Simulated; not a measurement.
# F_C (−1) in a 108-atom cell of SiC (P6_3mc), part 2 of 2

How does the lattice of SiC (P6_3mc) respond to F_C at charge −1, and which states lie at the filling edge? The model is a cell of 108 host atoms with 1 C taken out and 1 F put in.

Plane-wave PAW DFT, r2SCAN; relaxation and single points of a defect supercell at fixed charge in a uniform background.

So far: The structure; Relaxing the atoms, r2SCAN.

## (2) Relaxing the atoms, r2SCAN (continued)

Level of this step: plane-wave PAW DFT, r2SCAN; relaxation of all atoms of a defect supercell at fixed charge in a uniform background; PAW set soft_1.

The steps of the relaxation (22 of 28):

| step | energy less that of the first step (eV) | largest force component (eV/Å) |
| --- | --- | --- |
| 1 | 0.0000 | 4.9408 |
| 2 | -4.2180 | 2.6308 |
| 4 | -6.2096 | 0.6687 |
| 5 | -6.2568 | 0.6458 |
| 6 | -6.4043 | 0.4129 |
| 7 | -6.5229 | 1.1422 |
| 9 | -6.8224 | 0.4916 |
| 10 | -6.9104 | 0.5124 |
| 11 | -6.9429 | 0.4289 |
| 13 | -6.9894 | 0.1627 |
| 14 | -7.0066 | 0.2013 |
| 15 | -7.0170 | 0.0999 |
| 16 | -7.0182 | 0.1123 |
| 18 | -7.0187 | 0.1588 |
| 19 | -6.7945 | 2.0214 |
| 20 | -7.0226 | 0.1635 |
| 22 | -7.0528 | 0.2129 |
| 23 | -7.0580 | 0.0980 |
| 24 | -7.0577 | 0.3184 |
| 25 | -7.0614 | 0.0375 |
| 27 | -7.0617 | 0.0226 |
| 28 | -7.0620 | 0.0065 |

Relaxation steps 12, 19, 24, 26 were tried and not accepted.

The atoms that moved most (Å, from the sites as typed, ahead of the random displacement, the mean shift of all atoms taken out):

```csv
atom,dx,dy,dz,length
F59,-0.444,-0.255,0.620,0.804
Si53,-0.519,-0.295,-0.182,0.624
Si51,-0.058,-0.038,0.306,0.314
Si89,0.020,0.204,-0.109,0.233
Si101,0.177,-0.073,-0.111,0.222
C71,0.091,-0.074,-0.028,0.120
C47,-0.022,0.115,-0.027,0.120
C45,0.004,-0.046,0.091,0.102
```

The largest force component ends at 0.0065 eV/Å, within the tolerance of 0.02 eV/Å. The energy fell by 7.06 eV, counted from the randomly displaced start.

Neighbours of F59 at the end:

| atom | distance (Å) |
| --- | --- |
| Si51 | 1.635 |
| Si53 | 2.350 |
| Si89 | 2.460 |
| Si101 | 2.466 |
| C57 | 2.564 |
| C45 | 2.570 |
| C11 | 2.746 |
| C23 | 2.750 |

Among the atoms that came to bonding distance: Si53–Si5 2.54 Å (from 3.08); Si53–Si17 2.55 Å (from 3.08).

## (3) Single point

The relaxed structure is kept and the sampling changed to a 2×2×2 shifted mesh. This run also reports how far each state near the gap is spread.

The sampling is now a 2×2×2 shifted mesh.

qm1.point/input.yaml reads:

```yaml
crystal:
  checkpoint: "../qm1.relax.run"
  host: checkpoint
total_charge: -1
basis:
  ecutwfc: 500
  xc_grid: 2
hamiltonian:
  xc: r2scan
  pseudopotentials: { kind: paw, paw: { folder: soft_1 } }
kpoints:
  mp_grid: { grid: [2, 2, 2], shift: [0.5, 0.5, 0.5] }
scf:
  occupations: { method: fermi_dirac, width: 0.01 }
  max_iter: 100
output:
  forces: true
  eigenvalues: true
  charged_corrections:
    epsilon: [7.09, 7.09, 7.35]
    static_epsilon: [10.43, 10.43, 10.95]
    defect_position: [0.555556, 0.444444, 0.541528]
  eigenstates: { localisation: true }
  populations: true
  band_densities: [{ bands: [v1, v1] }, { bands: [c1, c1] }]
  write_density: true
  write_potential: true
  volumetric_format: npy
checkpoint:
  read: "../qm1.relax.run"
  write: "../qm1.point.run"
  compress: false
  write_wavefunctions: false
  write_every: 100000
```

Launch:

```console
$ dft run input.yaml --threads 4 --pin off --max-ram 15073MiB --backend cpu --events-out ev --progress --plain --runs-dir out
```

Numbers of over 12 decimals in the logs are rounded to 6 here.

The program printed:

```text
[...]
crystal.checkpoint: the structure is that of <dir>, a `relax` run, at its step 28: its result, under r2scan at a charge of -1 e; 108 atoms read, 0 with a starting moment; crystal.structure_sha256 for this input is
[...]
Crystal: 108 atoms, lattice volume = 1116.095 Å³
Basis set: ecut = 500 eV, 28399 PW (Γ), exchange–correlation on 144×144×240 points (8 copies of the dense FFT grid, shifted against one another)
Bands: 326, of which v1, the nominal top of the filled ones, is band 218 counted from 1 (217 counted from 0)
Symmetry: 1 space group operations
[...]
k-points: 4 of 8 (time reversal used)
[...]
SCF iter   7: F=-48672.808902 eV  HF=-48672.808902 eV  |F-HF|=1.58e-8  |Δ(HF+E_count)|=   9.93e-8  Δρ=2.33e-6  dr2=4.53e-8  dr2_τ=3.58e-9  ethr=2.29e-11  ⟨swp⟩=14.8  Hψ=10679  notcnv=0
SCF 1 converged in 7 iterations: F = -48672.808902 eV  dr2 = 4.53e-8
[...]
SCF converged after 7 iterations
Free energy (F): -48672.808902 eV
[...]
Internal energy: -48672.808900 eV  (E = F + TS)
E sigma→0 (E₀):  -48672.808901 eV
Entropy (-TS):   -0.000001 eV (-0.000 meV/atom)
Fermi energy:    11.845433 eV
[...]
--- Forces (eV/Å), atoms counted from 1 ---
  atom   1  Si    -0.00048474     0.00698516     0.01938833
  atom   2  Si    -0.03326189     0.01613538     0.11720074
  [... 8 atoms left out ...]
  atom  11  C      0.07705662    -0.05372708     0.06954213
  [... 11 atoms left out ...]
  atom  23  C      0.02106931     0.08767322    -0.12384280
  [... 23 atoms left out ...]
  atom  47  C     -0.00994569     0.02586330     0.01687839
  [... 3 atoms left out ...]
  atom  51  Si    -0.00194943     0.03818378    -0.04033518
  [... 1 atom left out ...]
  atom  53  Si    -0.22805676    -0.10251370    -0.05489851
  [... 5 atoms left out ...]
  atom  59  F      0.04301445     0.01805568     0.03920556
  [... 11 atoms left out ...]
  atom  71  C     -0.11603037     0.07467040     0.04534998
  [... 17 atoms left out ...]
  atom  89  Si     0.03940487    -0.27520989     0.02193573
  [... 3 atoms left out ...]
  atom  93  C     -0.03878898    -0.01894853     0.03032267
  [... 7 atoms left out ...]
  atom 101  Si    -0.06617240     0.17558126     0.06133616
  [... 7 atoms left out ...]
  max |Σ_I F_I| component: 4.13e-3 eV/Å
[...]
F Makov-Payne    = n/a  (the rows are of the electrons' constant alone; dft place-levels tells what screens the charge)
[...]
--- Band table (eV) ---
[...]
[... further k-points left out ...]
--- Löwdin populations: 108 sites ---
  site symbol       q [e]
     0     Si      2.9424
     1     Si      2.9430
  [... 8 atoms left out ...]
    10      C      4.9764
  [... 11 atoms left out ...]
    22      C      4.9777
  [... 23 atoms left out ...]
    46      C      4.9314
  [... 3 atoms left out ...]
    50     Si      2.7539
  [... 1 atom left out ...]
    52     Si      3.2159
  [... 5 atoms left out ...]
    58      F      7.4512
  [... 11 atoms left out ...]
    70      C      4.9313
  [... 17 atoms left out ...]
    88     Si      3.2432
  [... 3 atoms left out ...]
    92      C      4.9776
  [... 7 atoms left out ...]
   100     Si      3.2389
  [... 7 atoms left out ...]
  spilling = 0.010620 (of n_electrons = 436.000000)
--- Band densities, each state counted as filled ---
  window                                       electrons  max residual (eV)  cut levels
  bands: [v1, v1]                               2.000000             3.2e-9           0
  bands: [c1, c1]                               2.000000             4.2e-4           0
```

Run time: 4.3 min. Hardware: 4 threads of Arm Neoverse V1, shared host; peak memory 8.1 GiB; 17 min of CPU time.

The column dr2 measures how far the density is from self-consistency, as an energy; F and HF (Harris–Foulkes) agree once it is small.

Under r2SCAN at a 2×2×2 shifted mesh the largest force component on this structure is 0.28 eV/Å, so it isn't at rest in these settings.

States next to the filling edge at the first k-point, on the run's own zero (eigenstates.tsv). The participation number counts the atoms that a state is spread over, of 108; bands count from 0.

```
spin  band  energy (eV)  occupation  participation  largest share on  share
both   212        8.827        2.00           74.0                C8   0.03
both   213        8.856        2.00           71.8               C69   0.03
both   214        8.927        2.00           73.8              C107   0.03
both   215        9.060        2.00           79.4               C35   0.02
both   216        9.993        2.00           10.1              Si89   0.19
both   217       11.654        2.00           18.7              Si53   0.19
both   218       12.216        0.00           78.1              Si88   0.02
both   219       12.286        0.00           69.1              Si64   0.03
both   220       12.533        0.00           72.8             Si101   0.04
both   221       12.659        0.00           71.2              Si89   0.04
both   222       12.890        0.00           89.6              Si53   0.03
```

Under r2SCAN at the first k-point of a 2×2×2 shifted mesh, the highest filled state is spread over 19 of 108 atoms, and the lowest empty one, 0.56 eV above it, is spread over 78 of 108 atoms.

Valence electrons by atom (Löwdin), nearest atoms first, with the excess over far atoms of the same element, which can also hold differences between inequivalent host sites (the log counts sites from 0):

| atom | distance from the centre (Å) | electrons | excess |
| --- | --- | --- | --- |
| F59 | 0.80 | 7.451 | - |
| Si89 | 1.86 | 3.243 | 0.295 |
| Si101 | 1.87 | 3.239 | 0.291 |
| Si51 | 2.19 | 2.754 | -0.194 |
| Si53 | 2.51 | 3.216 | 0.268 |
| C47 | 2.97 | 4.931 | -0.053 |
| C71 | 2.97 | 4.931 | -0.053 |
| C93 | 3.05 | 4.978 | -0.007 |

Smooth density of the highest filled band in the ac plane at fractional y = 0.444, through the centre, with atoms of Si and C and F within 0.45 Å of it.

Ten steps, logarithmic in the rise over the least value, from '_' (0.00 × 1e-2 Å⁻³) to '@' (3.01 × 1e-2 Å⁻³), each cell a mean:
```
..____________________....::::::::::::..............
..__________________..::::::........................
__________________........__________....____________
..__..::::::::::::..__::--====--::::::::::::::::::::
==....----======--::..==****##**++==::::--====++++++
==....--==++++++==--..==**%%%%%%**==::::--==++****++
--..::====++++++++==--..++**####++--....::==++****++
..::------------------::::----======----::::------::
::----::..--====--..__..::--++**++==----====--....::
----==++==::++==--..__==**++**==--::--====++==--++==
++==##%%@@@@##++++++==--==--==::==++++++++**##%%@@%%
==++%%@@@@@@%%##%%%%%%##++::::++##%%%%**==++##%%@@%%
==******++==--++**%%%%##**====**##%%%%**==::--====--
++**++==....__..==****++==----==++++==--::..______::
--==++==--::::------::--++++==--::......______..::::
++--..------------..++##%%##==::::--::..____::--++**
**==::__............++####**--::----::........::++**
::::......::::......::----::======--::..::--====::::
..____..::====--..____..--++**++::..____..--++****==
..______........____..::::::--====----::::::----::::
____....................____::--====----------::..__
____________________________......::::..........____
______________________________________..____________
____________________________..............__________
```
Columns run along a (9.2 Å), rows up along c (15.1 Å). Atoms in or near the plane, at fractional coordinates: Si at (0.22, 0.33), Si at (0.22, 0.67), C at (0.22, 0.21), C at (0.22, 0.54), Si at (0.56, 0.33), Si at (0.55, 0.69), C at (0.56, 0.21), F at (0.49, 0.58), Si at (0.89, 0.33), Si at (0.89, 0.66), C at (0.89, 0.21), C at (0.90, 0.54).

Smooth density of the lowest empty band in the ac plane at fractional y = 0.444, through the centre, with atoms of Si and C and F within 0.45 Å of it.

Ten steps, logarithmic in the rise over the least value, from '0' (0.00 × 1e-2 Å⁻³) to '9' (1.10 × 1e-2 Å⁻³), each cell a mean:
```
64688999875677777656899988
54567777642345565544677776
22233333222222222222233333
34444333233322112345543322
44455555432233333445555544
21235555421123444212345554
22223554211223443321134442
33322223333321011111122222
43334345432100012223333345
32223443210257621233322454
21024543100147622343344454
33224664211000013443246544
45543223333211102345432223
45566666542234444345566654
43457887531356666432567775
55566554345566555544556555
77787535555665446666665356
77777555555666546777666555
56667788635677777666578764
77646899888767898776578887
89864467899973467788755567
78752035788863135677641246
66654556666654455665445555
64678888865777777655788887
```
Columns run along a (9.2 Å), rows up along c (15.1 Å). Atoms in or near the plane, at fractional coordinates: Si at (0.22, 0.33), Si at (0.22, 0.67), C at (0.22, 0.21), C at (0.22, 0.54), Si at (0.56, 0.33), Si at (0.55, 0.69), C at (0.56, 0.21), F at (0.49, 0.58), Si at (0.89, 0.33), Si at (0.89, 0.66), C at (0.89, 0.21), C at (0.90, 0.54).

Valence density in the ac plane at fractional y = 0.444, through the centre, with atoms of Si and C and F within 0.45 Å of it. It is the smooth field of the valence electrons, not physical close to the nuclei.

Values in units of 1e0 e/Å³, 13 rows by 16 columns, each cell a mean:
```
0.3 0.3 0.1 0.1 0.1 0.2 0.3 0.2 0.1 0.1 0.2 0.3 0.2 0.1 0.1 0.1
0.6 0.6 0.2 0.1 0.1 0.4 0.7 0.4 0.1 0.1 0.3 0.6 0.5 0.2 0.1 0.2
0.3 0.3 0.2 0.1 0.1 0.3 0.3 0.2 0.1 0.1 0.2 0.4 0.3 0.1 0.1 0.1
0.4 0.4 0.3 0.2 0.3 0.4 0.4 0.4 0.3 0.3 0.4 0.4 0.4 0.3 0.2 0.3
0.3 0.3 0.4 0.3 0.3 0.3 0.2 0.6 0.9 0.4 0.3 0.3 0.3 0.3 0.3 0.3
0.2 0.2 0.8 1.4 1.1 0.3 0.2 2.3 4.7 0.9 0.2 0.2 0.3 0.9 1.4 0.9
0.3 0.3 0.6 0.8 0.7 0.3 0.1 0.1 0.1 0.2 0.4 0.4 0.4 0.7 0.9 0.7
0.3 0.3 0.2 0.2 0.2 0.3 0.3 0.2 0.2 0.2 0.3 0.3 0.3 0.2 0.2 0.2
0.4 0.4 0.4 0.2 0.3 0.4 0.4 0.4 0.3 0.2 0.4 0.4 0.5 0.3 0.2 0.4
0.2 0.2 0.5 1.0 0.7 0.2 0.1 0.3 0.8 0.9 0.4 0.1 0.2 0.6 1.0 0.5
0.4 0.3 0.8 1.3 1.1 0.5 0.3 0.6 1.3 1.3 0.7 0.3 0.4 1.1 1.4 0.9
0.2 0.3 0.2 0.1 0.2 0.2 0.3 0.2 0.1 0.1 0.2 0.3 0.2 0.2 0.1 0.2
0.6 0.6 0.3 0.1 0.1 0.5 0.7 0.4 0.1 0.1 0.3 0.7 0.5 0.2 0.1 0.2
```
Columns run along a (9.2 Å), rows up along c (15.1 Å). Atoms in or near the plane, at fractional coordinates: Si at (0.22, 0.33), Si at (0.22, 0.67), C at (0.22, 0.21), C at (0.22, 0.54), Si at (0.56, 0.33), Si at (0.55, 0.69), C at (0.56, 0.21), F at (0.49, 0.58), Si at (0.89, 0.33), Si at (0.89, 0.66), C at (0.89, 0.21), C at (0.90, 0.54).

From the caveats of place-levels on the r2SCAN run of this state at a 2×2×2 shifted mesh, each cut to its opening words:

- charge −1: it parts from the run at its places by a charge that spreads by about 1.9 Å along one vector (1.4 Å or more is wide), by the spins about the atoms, where the [...]
- charge −1: a band-filling correction moves a carrier to the host's band edge, which changes its energy by -0.001 eV

## (4) What came out

| Quantity | Value |
| --- | --- |
| charge | −1 |
| total moment | none, the run has no spin polarisation |
| energy gained in the first finished relaxation of this state as set up | 7.06 eV, from the randomly displaced start |
| largest displacement from the ideal sites | 0.80 Å |
| neighbours of F59 | Si 1.64, Si 2.35, Si 2.46, Si 2.47, C 2.56, C 2.57 Å |
| move of F59 off its site | 0.80 Å |
| highest filled state at the first k-point | spread over 19 of 108 atoms |
| lowest empty state at the first k-point | 0.56 eV above it, spread over 78 of 108 atoms |

What this shows: At charge −1 the cell relaxes by 7.06 eV from its start (a figure that depends in part on that start) in its first finished relaxation; after the last one (r2SCAN) atoms stand up to 0.80 Å from the ideal sites; at the first k-point the highest filled state is spread over 19 of 108 atoms and the lowest empty one lies 0.56 eV above it. place-levels (r2SCAN) holds charge −1 at 0 μB (lowest) and 2 μB (0.25 eV over the lowest), and puts (0/−1) at 2.59 eV (with band filling) above the valence top, with a gap of 2.37 eV. The energy fell by 7.062 eV from the randomly displaced start; against the sites as typed, F59 ends farthest off, by 0.80 Å, once the mean shift is taken out. F59 ends 0.80 Å from where it was put, so the defect's name tells the start alone. Against a neutral run at the same places, place-levels reads the difference in charge as wide (1.85 Å where it is widest against the cell, wide from 1.39 Å); the carrier so read can be that of either run. Limits: r2SCAN makes the gap too small and tends to spread out bound carriers; force components of up to 0.28 eV/Å remain in a run at the final settings.

[Logs are printed without paths, hosts, clocks, repeated set-up lines and the standing remarks that a program may print on its own settings, such as how far it seeks lower states.]

[Hosts, paths, dates, database ids (printed as entryN), source tags and the programs' standing remarks are cut or masked in the printed files.]

[A defect's name tells the site on which it was built; relaxed atoms can leave that site.]

[For some hosts the program warned that the k-mesh of the response run may be too coarse for force constants and the static dielectric constant; such warnings are not shown here.]
